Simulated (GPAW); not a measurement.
# Core-hole calculation of the Se K edge in NiSe (Sederholmite, P6_3/mmc), part 2 of 3

Aim: the near-edge shape at the Se K edge of NiSe (Sederholmite, P6_3/mmc), and what the core hole does to it.

GPAW 26.7.0; X-ray absorption from dipole matrix elements to empty bands, plane-wave PAW LDA.

So far. Step 2 (The field without a hole): The mesh shows no gap, so the system is treated as a metal and the core electron is put at the Fermi level (neutral cell). Step 3 (Spectrum without a core hole, Se atom 1): Main maxima below 30 eV (height): 0.8 eV (1.69), 10.8 eV (1.54), 17.2 eV (0.80) and 26.0 eV (0.84). A K edge sees empty p states; the first features are Se p mixed into the empty d states of the Ni neighbours, and the broad ones above probably into the cations' higher empty bands.

## (5) Spectrum with XCH, Se atom 1

The holes are 6.3 Å apart. In GPAW the data set carries the hole's charge, so charge=0 means a charged cell and charge=-1 a neutral one. The excited electron is kept in the cell, where it fills the lowest empty states and screens the hole. After the field has converged, empty bands are computed with the density fixed and the dipole matrix elements are summed.

Input file xas.py:

```python
import numpy as np
from ase import Atoms
from ase.parallel import parprint, paropen
from gpaw import GPAW, PW, FermiDirac, Mixer, MixerDif, setup_paths
from gpaw.test import gen
setup_paths.insert(0, '.')
gen('Se', name='fch1s', xcname='LDA', corehole=(1, 0, 1), write_xml=True)
from gpaw.mpi import world
world.barrier()

atoms = Atoms('Se6Ni6',
    cell=[[-5.49195, 3.17077881, 0],
     [-5.49195, -3.17077881, 0],
     [3.6613, 0, 5.3562]],
    scaled_positions=[[0.25, 0.91666667, 0.75],
     [0.58333333, 0.25, 0.75],
     [0.91666667, 0.58333333, 0.75],
     [0.41666667, 0.75, 0.25],
     [0.75, 0.08333333, 0.25],
     [0.08333333, 0.41666667, 0.25],
     [0.16666667, 0.16666667, 0.5],
     [0.5, 0.5, 0.5],
     [0.83333333, 0.83333333, 0.5],
     [0, 0, 0],
     [0.33333333, 0.33333333, 0],
     [0.66666667, 0.66666667, 0]],
    magmoms=[0.0, 0.0, 0.0, 0.0, 0.0, 0.0, 2.0, 2.0, 2.0, 2.0, 2.0, 2.0],
    pbc=True)
atoms.calc = calc = GPAW(legacy_gpaw=True, mode=PW(430, force_complex_dtype=True), xc='LDA', setups={0: 'fch1s'},
    kpts={'size': (3, 3, 3), 'gamma': True}, occupations=FermiDirac(0.1),
    charge=-1, mixer=MixerDif(0.05, 8, 50), maxiter=150,
    convergence={'density': 0.0001, 'eigenstates': 1e-6}, txt='scf.txt')
energy = atoms.get_potential_energy() + calc.get_reference_energy()
ef = calc.get_fermi_level()
out = dict(energy=energy, fermi=ef, forces=atoms.get_forces().tolist(), magmoms=atoms.get_magnetic_moments().tolist())
parprint(f'all-electron energy {energy:.4f} eV, Fermi level {ef:.4f} eV')
ev = np.array([[calc.get_eigenvalues(k, s) for k in range(len(calc.get_ibz_k_points()))] for s in range(calc.get_number_of_spins())])
out['homo'], out['lumo'], out['counts'] = ev[ev < ef].max(), ev[ev > ef].min(), sorted(set((ev < ef).sum((0, 2)).tolist()))
out['filled'] = (ev[:, 0] < ef).sum(1).tolist()

from ase.units import Ha
from gpaw.xas import dipole_matrix_elements
nb = int(calc.get_number_of_electrons() / 2) + 144
top, nb = nb, nb + 8 + nb // 12
nscf = calc.fixed_density(kpts={'size': (4, 4, 4), 'gamma': True}, nbands=nb,
    convergence={'bands': top, 'eigenstates': 5e-3}, maxiter=60, txt='nscf.txt')
cell = atoms.cell.array
ops = [cell.T @ U.T @ np.linalg.inv(cell.T) for U in nscf.wfs.kd.symmetry.op_scc]
E = np.arange(-6, 34, 0.1)
fwhm = np.interp(E, [4, 25], [2.33, 3.5])
Y, X, zero, highest = 0, 0, 1e9, 1e9
for spin in range(nscf.get_number_of_spins()):
    wfs = nscf.wfs
    mine = wfs.bd.get_slice()  # this rank's bands
    A = dipole_matrix_elements(wfs.setups[0])
    eps = np.zeros((wfs.kd.nibzkpts, nb))
    d = np.zeros((3, A.shape[1], wfs.kd.nibzkpts, nb), complex)
    for kpt in wfs.kpt_u:
        if kpt.s == spin and 0 in kpt.P_ani:
            eps[kpt.k, mine] = kpt.eps_n * Ha
            d[:, :, kpt.k, mine] = (kpt.weight * wfs.nspins / 2) ** 0.5 * np.inner(A, kpt.P_ani[0])
    world.sum(eps)
    world.sum(d)
    T = np.einsum('amkn,bmkn->abkn', d, d.conj()).real
    T = sum(np.einsum('ai,ijkn,bj->abkn', R, T, R) for R in ops) / len(ops)
    empty = eps > ef
    zero, highest = min(zero, eps[empty].min()), min(highest, eps[:, top - 1].min())
    lines = [(eps, T, empty)] if spin == 0 else lines + [(eps, T, empty)]
for eps, T, empty in lines:
    f = np.einsum('aakn->akn', T).reshape(3, -1)
    x = eps.ravel() - zero
    w = np.interp(x, E, fwhm) / 2.35482
    g = np.exp(-0.5 * ((E[:, None] - x) / w) ** 2) / (w * (2 * np.pi) ** 0.5)
    Y = Y + (f * empty.ravel()) @ g.T
    X = X + (f * ~empty.ravel()) @ g.T
out.update(E=E.round(2).tolist(), xas=Y.tolist(), xes=X.tolist(), zero=zero, valid=highest - zero, nk=len(eps), nb=nb)
for i in range(0, len(E), 10):
    parprint(f'{E[i]:7.2f}', *(f'{v:10.3e}' for v in Y[:, i]))
import json
with paropen('out.json', 'w') as f:
    json.dump(out, f)
```

On the command line:

```
$ OMP_NUM_THREADS=1 mpirun -n 4 gpaw python xas.py
```

Numbers of over 12 decimals in the logs are rounded to 6 here.

What it wrote:

```text
Input parameters:
  charge: -1
  convergence: {density: 0.0001,
                eigenstates: 1e-06}
  kpts: {gamma: True,
         size: (3, 3, 3)}
  maxiter: 150
  mixer: {backend: pulay,
          beta: 0.05,
          method: difference,
          nmaxold: 8,
          weight: 50}
  mode: {ecut: 430.0,
         force_complex_dtype: True,
         name: pw}
  occupations: {fixmagmom: False,
                name: fermi-dirac,
                width: 0.1}
  setups: {0: fch1s}

Initialize ...

[... PAW data sets ...]

Reference energy: -631225.434511  # eV

Spin-polarized calculation.
Initial magnetic moment: 12.000000

[... convergence settings ...]
Symmetries present (total): 1
  [... symmetry matrices ...]

27 k-points: 3 x 3 x 3 Monkhorst-Pack grid
14 k-points in the irreducible part of the Brillouin zone
       k-points in crystal coordinates                weights
   0:     0.00000000    0.00000000    0.00000000          1/27
   1:     0.00000000    0.00000000    0.33333333          2/27
   2:     0.00000000    0.33333333   -0.33333333          2/27
   3:     0.00000000    0.33333333    0.00000000          2/27
   4:     0.00000000    0.33333333    0.33333333          2/27
   5:     0.33333333   -0.33333333   -0.33333333          2/27
   6:     0.33333333   -0.33333333    0.00000000          2/27
   7:     0.33333333   -0.33333333    0.33333333          2/27
   8:     0.33333333    0.00000000   -0.33333333          2/27
   9:     0.33333333    0.00000000    0.00000000          2/27
          ...
  13:     0.33333333    0.33333333    0.33333333          2/27

Wave functions: Plane wave expansion
  Cutoff energy: 430.000 eV
  Number of coefficients (min, max): 3761, 3787
  Pulay-stress correction: 0.000000 eV/Ang^3 (de/decut=0.000000)
  Using FFTW library
  Wavefunction extrapolation:
    Improved wavefunction reuse through dual PAW basis

Occupation numbers: Fermi-Dirac:
  width: 0.1000  # eV

Eigensolver
   Davidson(niter=2)

Densities:
  Coarse grid: 32*32*32 grid
  Fine grid: 64*64*64 grid
  Total Charge: 0.000000

Density mixing:
  Method: difference
  Backend: pulay
  Linear mixing parameter: 0.05
  old densities: 8
  Width of damping distribution: 1.1
  Damping of long wavelength oscillations: 50

[... Hamiltonian set-up ...]
Number of atoms: 12
Number of atomic orbitals: 96
Number of bands in calculation: 91
Number of valence electrons: 133
Bands to converge: occupied

... initialized

Initializing position-dependent things.

Density initialized from atomic densities
Creating initial wave functions:
  91 bands from LCAO basis set

              Se       Se

                Se
        Ni        Nie      Ni

            Se       Se
        Ni        Ni       Ni

Atomic positions and initial magnetic moments

Positions:
   0 Se    -3.661300   -2.113853    4.017150    ( 0.0000,  0.0000,  0.0000)
   1 Se    -1.830650    1.056926    4.017150    ( 0.0000,  0.0000,  0.0000)
   2 Se    -5.491950    1.056926    4.017150    ( 0.0000,  0.0000,  0.0000)
   3 Se    -5.491950   -1.056926    1.339050    ( 0.0000,  0.0000,  0.0000)
   4 Se    -3.661300    2.113853    1.339050    ( 0.0000,  0.0000,  0.0000)
   5 Se    -1.830650   -1.056926    1.339050    ( 0.0000,  0.0000,  0.0000)
   6 Ni    -0.000000    0.000000    2.678100    ( 0.0000,  0.0000,  2.0000)
   7 Ni    -3.661300    0.000000    2.678100    ( 0.0000,  0.0000,  2.0000)
   8 Ni    -7.322600   -0.000000    2.678100    ( 0.0000,  0.0000,  2.0000)
   9 Ni     0.000000    0.000000    0.000000    ( 0.0000,  0.0000,  2.0000)
  10 Ni    -3.661300   -0.000000    0.000000    ( 0.0000,  0.0000,  2.0000)
  11 Ni    -7.322600    0.000000    0.000000    ( 0.0000,  0.0000,  2.0000)

Unit cell:
           periodic     x           y           z      points  spacing
  1. axis:    yes   -5.491950    3.170779    0.000000    32     0.1624
[...]
iter:  13  -123.263096c  -6.15c -3.78    -0.0390
iter:  14  -123.262961c  -6.67c -3.78    -0.0389
iter:  15  -123.262931c  -7.19c -4.26c   -0.0389

Converged after 15 iterations.

Dipole moment: (-0.629578, -0.457515, 0.090358) |e|*Ang

Total magnetic moment: (0.000000, 0.000000, -0.038895)
Local magnetic moments:
   0 Se ( 0.000000,  0.000000, -0.020985)
   1 Se ( 0.000000,  0.000000, -0.000181)
   2 Se ( 0.000000,  0.000000, -0.000181)
   3 Se ( 0.000000,  0.000000, -0.000456)
   4 Se ( 0.000000,  0.000000, -0.000456)
   5 Se ( 0.000000,  0.000000, -0.000456)
   6 Ni ( 0.000000,  0.000000, -0.002961)
   7 Ni ( 0.000000,  0.000000, -0.002964)
   8 Ni ( 0.000000,  0.000000, -0.002962)
   9 Ni ( 0.000000,  0.000000, -0.002961)
  10 Ni ( 0.000000,  0.000000, -0.002962)
  11 Ni ( 0.000000,  0.000000, -0.002964)

Energy contributions relative to reference atoms: (reference = -631225.434511)

Kinetic:        +98.545803
Potential:      -80.484070
External:        +0.000000
XC:            -141.366638
Entropy (-ST):   -0.236316
Local:           +0.160131
SIC:             +0.000000
--------------------------
Free energy:   -123.381089
Extrapolated:  -123.262931

Spin contamination: 0.011319 electrons
Showing only first 2 kpts
                      Up                     Down
 Kpt  Band  Eigenvalues  Occupancy  Eigenvalues  Occupancy
  0    64      7.83306    0.99320      7.81358    0.99440
  0    65      8.16175    0.84517      8.15911    0.84858
  0    66      9.15352    0.00027      9.14297    0.00030
  0    67      9.20746    0.00016      9.19467    0.00018

  1    64      7.87544    0.98965      7.85845    0.99125
  1    65      7.99085    0.96789      7.98342    0.97013
  1    66      8.14954    0.86047      8.13317    0.87899
  1    67      8.24662    0.70023      8.24074    0.71243

Fermi level: 8.33146

No gap
No difference between direct/indirect transitions

Forces in eV/Ang:
  0 Se    0.00018    0.00014    0.00000
  1 Se   -0.00001    0.00035   -0.08313
  2 Se   -0.00017    0.00005    0.08313
  3 Se   -0.00021    0.03379    0.00001
  4 Se   -0.02935   -0.01700    0.00003
  5 Se    0.02954   -0.01734   -0.00004
  6 Ni   -0.36138   -0.21007   -0.30004
  7 Ni   -0.00123    0.41804   -0.30003
  8 Ni    0.36261   -0.20796   -0.30004
  9 Ni    0.36137   -0.21007    0.30003
 10 Ni   -0.36262   -0.20797    0.30005
 11 Ni    0.00123    0.41803    0.30002
Scalar-relativistic atomic LDA calculation for Se (Selenium, Z=34)
Core hole in 1s state (1s occupation: 1.0)
600 radial gridpoints.
|------------------------------------------------|
|------------------------------------------------|
[... the atom generator's iteration count ...]

Energy contributions:
-------------------------
Kinetic:    +1992.176532
XC:           -74.936171
Potential:  -3877.301897
-------------------------
Total:      -1960.061536

state      eigenvalue         ekin         rmax
-----------------------------------------------
1s^1.0 :  -473.814066   594.491378        0.029
2s^2.0 :   -62.777713   119.273514        0.162
2p^6.0 :   -56.419235   117.661311        0.128
3s^2.0 :    -8.945456    28.579454        0.490
3p^6.0 :    -6.765340    26.386029        0.482
3d^10.0:    -2.900021    21.587394        0.429
4s^2.0 :    -1.105925     4.504829        1.414
4p^4.0 :    -0.649487     3.202895        1.619
-----------------------------------------------
(units: Bohr and Hartree)

Generating PAW setup
Kinetic energy of the core from tauc = 1992.701230
Cutoffs:
rc(s)=1.600
rc(p)=1.900
rc(d)=1.600
rc(vbar)=1.440
rc(comp)=1.600
rc(nct)=1.900

Kinetic energy of the core states: 1970.355293
Charge: 1.0
Core electrons: 27.0
Valence electrons: 6.0
Pseudo-core charge: 0.688517
Shape function alpha=3.906
Pseudo-electron charge 7.123653
state    eigenvalue         norm
--------------------------------
4s(2) :    -1.105925     1.147115
*s    :    -0.105925
4p(4) :    -0.649487     1.035227
*p    :     0.350513
*d    :     0.000000
--------------------------------

Diagonalizing with gridspacing h=0.050

state   all-electron     PAW
-------------------------------
4s:      -1.105925    -1.106630
4p:      -0.649487    -0.650084
*d:                   -0.134651
*f:                   -0.017877
-------------------------------
all-electron energy -631348.6974 eV, Fermi level 8.3315 eV
  -6.00  1.909e-16  1.910e-16  4.449e-16
  -5.00  6.088e-14  6.089e-14  1.406e-13
  -4.00  7.345e-12  7.346e-12  1.648e-11
  -3.00  3.421e-10  3.421e-10  7.229e-10
  -2.00  6.297e-09  6.298e-09  1.201e-08
  -1.00  4.684e-08  4.685e-08  7.683e-08
  -0.00  1.428e-07  1.428e-07  1.934e-07
[...]
31.00  1.853e-07  1.853e-07  1.533e-07
  32.00  1.948e-07  1.948e-07  1.555e-07
  33.00  2.001e-07  2.001e-07  1.564e-07
```

The job ended after 2.8 min (4 MPI ranks of AMD EPYC 9R14 (Zen 4), shared host; peak memory 0.89 GiB; 11 min of CPU time).

The Se K spectrum, Se atom 1, excited-electron core hole (neutral cell) (energy from the lowest empty level; intensity scaled to a mean of 1 over the first 20 eV; polarised curves are means over the symmetry-equivalent atoms):

| E (eV) | isotropic | ε ⊥ c | ε ∥ c |
| --- | --- | --- | --- |
| -2.00 | 0.04 | 0.03 | 0.07 |
| -1.25 | 0.21 | 0.17 | 0.29 |
| -0.50 | 0.58 | 0.50 | 0.75 |
| 0.25 | 0.98 | 0.90 | 1.15 |
| 1.00 | 1.02 | 0.99 | 1.08 |
| 1.75 | 0.69 | 0.71 | 0.65 |
| 2.50 | 0.47 | 0.51 | 0.37 |
| 3.25 | 0.58 | 0.67 | 0.39 |
| 4.00 | 0.85 | 1.00 | 0.54 |
| 4.75 | 1.01 | 1.20 | 0.63 |
| 5.50 | 1.06 | 1.25 | 0.68 |
| 6.25 | 1.16 | 1.33 | 0.82 |
| 7.00 | 1.33 | 1.47 | 1.06 |
| 7.75 | 1.47 | 1.56 | 1.28 |
| 8.50 | 1.51 | 1.55 | 1.44 |
| 9.25 | 1.49 | 1.45 | 1.57 |
| 10.00 | 1.46 | 1.35 | 1.67 |
| 10.75 | 1.39 | 1.27 | 1.64 |
| 11.50 | 1.26 | 1.17 | 1.45 |
| 12.25 | 1.11 | 1.05 | 1.23 |
| 13.00 | 0.98 | 0.92 | 1.09 |
| 13.75 | 0.88 | 0.80 | 1.06 |
| 14.50 | 0.83 | 0.72 | 1.04 |
| 15.25 | 0.80 | 0.72 | 0.96 |
| 16.00 | 0.79 | 0.76 | 0.84 |
| 16.75 | 0.78 | 0.80 | 0.74 |
| 17.50 | 0.76 | 0.79 | 0.69 |
| 18.25 | 0.74 | 0.77 | 0.68 |
| 19.00 | 0.74 | 0.77 | 0.69 |
| 19.75 | 0.76 | 0.78 | 0.72 |
| 20.50 | 0.77 | 0.78 | 0.75 |
| 21.25 | 0.77 | 0.77 | 0.77 |
| 22.00 | 0.76 | 0.75 | 0.78 |
| 22.75 | 0.75 | 0.74 | 0.77 |
| 23.50 | 0.75 | 0.74 | 0.76 |
| 24.25 | 0.76 | 0.76 | 0.76 |
| 25.00 | 0.79 | 0.80 | 0.78 |
| 25.75 | 0.83 | 0.83 | 0.83 |
| 26.50 | 0.87 | 0.86 | 0.87 |
| 27.25 | 0.89 | 0.89 | 0.88 |
| 28.00 | 0.89 | 0.90 | 0.86 |
| 28.75 | 0.89 | 0.92 | 0.83 |
| 29.50 | 0.90 | 0.94 | 0.81 |
| 30.25 | 0.92 | 0.97 | 0.82 |
| 31.00 | 0.95 | 1.01 | 0.84 |
| 31.75 | 0.98 | 1.05 | 0.85 |

Main maxima below 30 eV (height): 0.6 eV (1.06) and 8.4 eV (1.51). 

## (6) Supercell without a hole, the energy reference

The cutoff changes for the next run, so it gets a reference energy of its own.

Input file scf.py:

```python
import numpy as np
from ase import Atoms
from ase.parallel import parprint, paropen
from gpaw import GPAW, PW, FermiDirac, Mixer, MixerDif, setup_paths
from gpaw.test import gen
setup_paths.insert(0, '.')
gen('Se', name='nch1s', xcname='LDA', corehole=(1, 0, 0), write_xml=True)
from gpaw.mpi import world
world.barrier()

atoms = Atoms('Se6Ni6',
    cell=[[-5.49195, 3.17077881, 0],
     [-5.49195, -3.17077881, 0],
     [3.6613, 0, 5.3562]],
    scaled_positions=[[0.25, 0.91666667, 0.75],
     [0.58333333, 0.25, 0.75],
     [0.91666667, 0.58333333, 0.75],
     [0.41666667, 0.75, 0.25],
     [0.75, 0.08333333, 0.25],
     [0.08333333, 0.41666667, 0.25],
     [0.16666667, 0.16666667, 0.5],
     [0.5, 0.5, 0.5],
     [0.83333333, 0.83333333, 0.5],
     [0, 0, 0],
     [0.33333333, 0.33333333, 0],
     [0.66666667, 0.66666667, 0]],
    magmoms=[0.0, 0.0, 0.0, 0.0, 0.0, 0.0, 2.0, 2.0, 2.0, 2.0, 2.0, 2.0],
    pbc=True)
atoms.calc = calc = GPAW(legacy_gpaw=True, mode=PW(600, force_complex_dtype=True), xc='LDA', setups={0: 'nch1s'},
    kpts={'size': (3, 3, 3), 'gamma': True}, occupations=FermiDirac(0.1),
    charge=0, mixer=MixerDif(0.05, 8, 50), maxiter=150,
    convergence={'density': 0.0001, 'eigenstates': 1e-6}, txt='scf.txt')
energy = atoms.get_potential_energy() + calc.get_reference_energy()
ef = calc.get_fermi_level()
out = dict(energy=energy, fermi=ef, forces=atoms.get_forces().tolist(), magmoms=atoms.get_magnetic_moments().tolist())
parprint(f'all-electron energy {energy:.4f} eV, Fermi level {ef:.4f} eV')
ev = np.array([[calc.get_eigenvalues(k, s) for k in range(len(calc.get_ibz_k_points()))] for s in range(calc.get_number_of_spins())])
out['homo'], out['lumo'], out['counts'] = ev[ev < ef].max(), ev[ev > ef].min(), sorted(set((ev < ef).sum((0, 2)).tolist()))
out['filled'] = (ev[:, 0] < ef).sum(1).tolist()
import json
with paropen('out.json', 'w') as f:
    json.dump(out, f)
```

On the command line:

```
$ OMP_NUM_THREADS=1 mpirun -n 4 gpaw python scf.py
```

What it wrote:

```text
Input parameters:
  convergence: {density: 0.0001,
                eigenstates: 1e-06}
  kpts: {gamma: True,
         size: (3, 3, 3)}
  maxiter: 150
  mixer: {backend: pulay,
          beta: 0.05,
          method: difference,
          nmaxold: 8,
          weight: 50}
  mode: {ecut: 600.0,
         force_complex_dtype: True,
         name: pw}
  occupations: {fixmagmom: False,
                name: fermi-dirac,
[...]
4s(2) :    -0.642093     1.095786
*s    :     0.357907
4p(4) :    -0.244602     1.027373
*p    :     0.755398
*d    :     0.000000
--------------------------------

Diagonalizing with gridspacing h=0.050

state   all-electron     PAW
-------------------------------
4s:      -0.642093    -0.642657
4p:      -0.244602    -0.244988
*d:                    0.040490
*f:                    0.073581
-------------------------------
all-electron energy -643985.2227 eV, Fermi level 8.2258 eV
[key lines of the parts left out:]
Converged after 13 iterations.
Dipole moment: (-0.000000, -0.000000, 0.000000) |e|*Ang
Free energy:    -78.713300
Fermi level: 8.22579
```

The job ended after 67 s (4 MPI ranks; peak memory 0.64 GiB).

Reference energy: -643985.223 eV with the cores included.

(Part 2 of 3 ends here.)

[Banner, clock and machine lines of the logs are left out without a mark of their own.]

[Logs are printed without paths, hosts, clocks, repeated set-up lines and the standing remarks that a program may print on its own settings, such as how far it seeks lower states.]

[Hosts, paths, dates, database ids (printed as entryN), source tags and the programs' standing remarks are cut or masked in the printed files.]

[Lists of maxima count a maximum above −3 eV only where it reaches 4 % of the highest in the window and stands out from its surroundings by 2 % of it (1.5 % where it reaches 55 %); shoulders and weaker maxima are passed over, and of the rest the first, up to two pre-edge ones and the few strongest are named.]
